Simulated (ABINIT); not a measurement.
# Diamond (Fd-3m, 2 atoms a cell): a self-consistent loop beyond G0W0, cycle by cycle, part 2 of 2

How far does self-consistency move the gap of Diamond (Fd-3m, 2 atoms a cell)?

ABINIT 10.8.3; PBE and many-body steps on it, plane waves. Known limits of the many-body steps: not at the basis limit.

So far. Step 11 (Self-consistent COHSEX, cycle 3): Against the cycle before, the gap moves by +0.054 eV.

### 12. Screening, 8×8×8 mesh, 56 bands, screening to 217.7 eV

This step: RPA screening on PBE, plane waves, norm-conserving pseudopotentials.

Input file run.abi:

```
acell 3*1.0 Angstrom
rprim 
  -0.000000000000 1.783370000000 1.783370000000
  1.783370000000 -0.000000000000 1.783370000000
  1.783370000000 1.783370000000 0.000000000000
ntypat 1
znucl 6
natom 2
typat 1 1
xred 
  -0.000000000000 0.000000000000 0.000000000000
  0.250000000000 0.250000000000 0.250000000000
pp_dirpath "pseudos"
pseudos "C.upf"
ecut 37
ngkpt 8 8 8
nshiftk 1
shiftk 0 0 0
kptopt 1
chksymbreak 0
istwfk *1
occopt 1
irdwfk 1
optdriver 3
nband 56
ecuteps 8
inclvkb 2
awtr 1
symchi 1
gwcalctyp 27
nfreqre 1
nfreqim 0
mbpt_sciss 3.259 eV
nqptdm 1
qptdm 
  0 0 0
indata_prefix "in"
outdata_prefix "out"
tmpdata_prefix "tmp"
```

Started as:

```bash
> OMP_NUM_THREADS=1 mpirun -n 4 abinit run.abi > log
```

Run time: 2.1 s. Hardware: 4 MPI ranks of Arm Neoverse V1, shared host; peak memory 0.16 GiB; 8 s of CPU time.

Numbers from this step:

```
ε∞ with local fields, on this mesh, along the program's q direction : 4.554
the same without local fields                                       : 4.830
plasma frequency                                                    : 31.18 eV
plane waves in the screening matrix                                 : 65
```

This screening uses the functional's bands under a rigid shift, the mean opening of the cycle before.

### 13. Screening, 8×8×8 mesh, 56 bands, screening to 217.7 eV

This step: RPA screening on PBE from quasiparticle energies and orbitals, plane waves, norm-conserving pseudopotentials.

run.abi, as its differences from that of step 12:

```diff
@@ -32,6 +32,33 @@
 nfreqim 0
-mbpt_sciss 3.259 eV
-nqptdm 1
+irdqps 1
+nqptdm 28
 qptdm 
-  0 0 0
+  0.1250000000 0.0000000000 0.0000000000
+  0.2500000000 0.0000000000 0.0000000000
+  0.3750000000 0.0000000000 0.0000000000
+  0.5000000000 0.0000000000 0.0000000000
+  0.1250000000 0.1250000000 0.0000000000
+  0.2500000000 0.1250000000 0.0000000000
+  0.3750000000 0.1250000000 0.0000000000
+  0.5000000000 0.1250000000 0.0000000000
+  -0.3750000000 0.1250000000 0.0000000000
+  -0.2500000000 0.1250000000 0.0000000000
+  -0.1250000000 0.1250000000 0.0000000000
+  0.2500000000 0.2500000000 0.0000000000
+  0.3750000000 0.2500000000 0.0000000000
+  0.5000000000 0.2500000000 0.0000000000
+  -0.3750000000 0.2500000000 0.0000000000
+  -0.2500000000 0.2500000000 0.0000000000
+  0.3750000000 0.3750000000 0.0000000000
+  0.5000000000 0.3750000000 0.0000000000
+  -0.3750000000 0.3750000000 0.0000000000
+  0.5000000000 0.5000000000 0.0000000000
+  0.3750000000 0.2500000000 0.1250000000
+  0.5000000000 0.2500000000 0.1250000000
+  -0.3750000000 0.2500000000 0.1250000000
+  0.5000000000 0.3750000000 0.1250000000
+  -0.3750000000 0.3750000000 0.1250000000
+  -0.2500000000 0.3750000000 0.1250000000
+  -0.3750000000 0.5000000000 0.1250000000
+  -0.2500000000 0.5000000000 0.2500000000
 indata_prefix "in"
```

Input file mrgscr.stdin:

```
2
merged
q0_SCR
out_SCR
1
```

Started as:

```bash
> OMP_NUM_THREADS=1 mpirun -n 4 abinit run.abi > log; mrgscr < mrgscr.stdin
```

Wall time 30 s (4 MPI ranks); peak memory 0.6 GiB; 2 min of CPU time.

Numbers from this step:

* plasma frequency: 31.18 eV
* plane waves in the screening matrix: 65

This screening reads the quasiparticle levels of the cycle before.

### 14. Self-consistent COHSEX, cycle 4

This step: self-consistent COHSEX on PBE, plane waves, norm-conserving pseudopotentials.

run.abi, as its differences from that of step 13:

```diff
@@ -23,14 +23,10 @@
 irdwfk 1
-optdriver 3
+optdriver 4
 nband 56
-ecuteps 8
-inclvkb 2
-awtr 1
-symchi 1
 gwcalctyp 27
-nfreqre 1
-nfreqim 0
-irdqps 1
-nqptdm 28
-qptdm 
+ecutsigx 37
+symsigma 0
+nkptgw 29
+kptgw 
+  0.0000000000 0.0000000000 0.0000000000
   0.1250000000 0.0000000000 0.0000000000
@@ -63,2 +59,35 @@
   -0.2500000000 0.5000000000 0.2500000000
+bdgw 
+  1 18
+  1 18
+  1 18
+  1 18
+  1 18
+  1 18
+  1 18
+  1 18
+  1 18
+  1 18
+  1 18
+  1 18
+  1 18
+  1 18
+  1 18
+  1 18
+  1 18
+  1 18
+  1 18
+  1 18
+  1 18
+  1 18
+  1 18
+  1 18
+  1 18
+  1 18
+  1 18
+  1 18
+  1 18
+ecuteps 8
+irdscr 1
+irdqps 1
 indata_prefix "in"
```

Started as:

```bash
> OMP_NUM_THREADS=1 mpirun -n 4 abinit run.abi > log
```

It took 3.1 min on 4 MPI ranks; peak memory 1.6 GiB; 12 min of CPU time.

This step gave:

* quasiparticle gap on the mesh: 6.713 eV
* gap of the density functional on the mesh: 4.190 eV
* k of the valence top: 0, 0, 0
* k of the conduction bottom: 0.375, 0.375, 0
* least direct quasiparticle gap on the computed points: 8.515 eV

Against the cycle before, the gap moves by +0.008 eV.

### 15. The runs together

Times are wall times on 4 MPI ranks of Arm Neoverse V1, shared host, good to a factor of about two. A run's time includes the screening step that it read.

| run | mesh | bands | screening cutoff (eV) | DFT gap (eV) | gap on the mesh (eV) | direct (eV) | ε∞ used | time |
| --- | --- | --- | --- | --- | --- | --- | --- | --- |
| G0W0 | 8×8×8 | 56 | 217.7 | 4.190 | 5.424 | 7.356 | 5.53 | 36 s |
| self-consistent COHSEX, cycle 1 | 8×8×8 | 56 | 217.7 | 4.190 | 6.328 | 8.048 | 5.53 | 3.7 min |
| self-consistent COHSEX, cycle 2 | 8×8×8 | 56 | 217.7 | 4.190 | 6.651 | 8.446 | 4.67 | 3.6 min |
| self-consistent COHSEX, cycle 3 | 8×8×8 | 56 | 217.7 | 4.190 | 6.705 | 8.506 | 4.57 | 3.7 min |
| self-consistent COHSEX, cycle 4 | 8×8×8 | 56 | 217.7 | 4.190 | 6.713 | 8.515 | 4.55 | 3.6 min |

### 16. Outcome

```
G0W0                            : 5.424 eV
self-consistent COHSEX, cycle 1 : 6.328 eV
self-consistent COHSEX, cycle 2 : 6.651 eV
self-consistent COHSEX, cycle 3 : 6.705 eV
self-consistent COHSEX, cycle 4 : 6.713 eV
known limits                    : not at the basis limit
```

What this shows: Only the bands that the input lists are updated; the others, empty or deep, keep the functional's energies or take a rigid shift. Self-consistent COHSEX ends at 6.71 eV, +1.29 eV from G0W0, after 4 cycles that took 14 min beside the first screening; the last moved the gap by 0.008 eV. Against experiment, by self-consistent COHSEX, cycle 4: the gap of 6.71 eV lies +1.24 eV from the measured 5.47 eV (kind not stated, quoted 2024); the gap of 6.71 eV lies +1.21 eV from the measured 5.5 eV (kind not stated, quoted 2019). These are gaps on the mesh, at modest bands and cutoff. The calculation has static nuclei and no excitons; a measured gap holds zero-point and thermal motion, which mostly lowers it. Bands and cutoff are finite, so the gap is not at the basis limit. The miss can reach some tenths of an eV and take either sign; the mesh is an error of its own. In the updated screening the q = 0 part is built from Kohn-Sham bands under a rigid shift, the other q from the quasiparticle levels.

[Paths, hosts, dates, memory and timing lines, banners, echoed tables and standing remarks are left out of the program output.]

[Logs are printed without paths, hosts, clocks, repeated set-up lines and the standing remarks that a program may print on its own settings, such as how far it seeks lower states.]

[Runs of the session that timed out or met a known fault of the program may be left out.]

[Hosts, paths, dates, database ids (printed as entryN), source tags and the programs' standing remarks are cut or masked in the printed files.]

[G0W0 gaps are taken among the corrected bands and points alone; a level outside them can change the order at an edge.]

[Where the unnamed code stands beside ABINIT at settings called matched, ABINIT's density can come from a denser mesh and the files from another edition; pairs whose starting gaps differed by over 0.03 eV were left out, so agreement reads better than it is.]
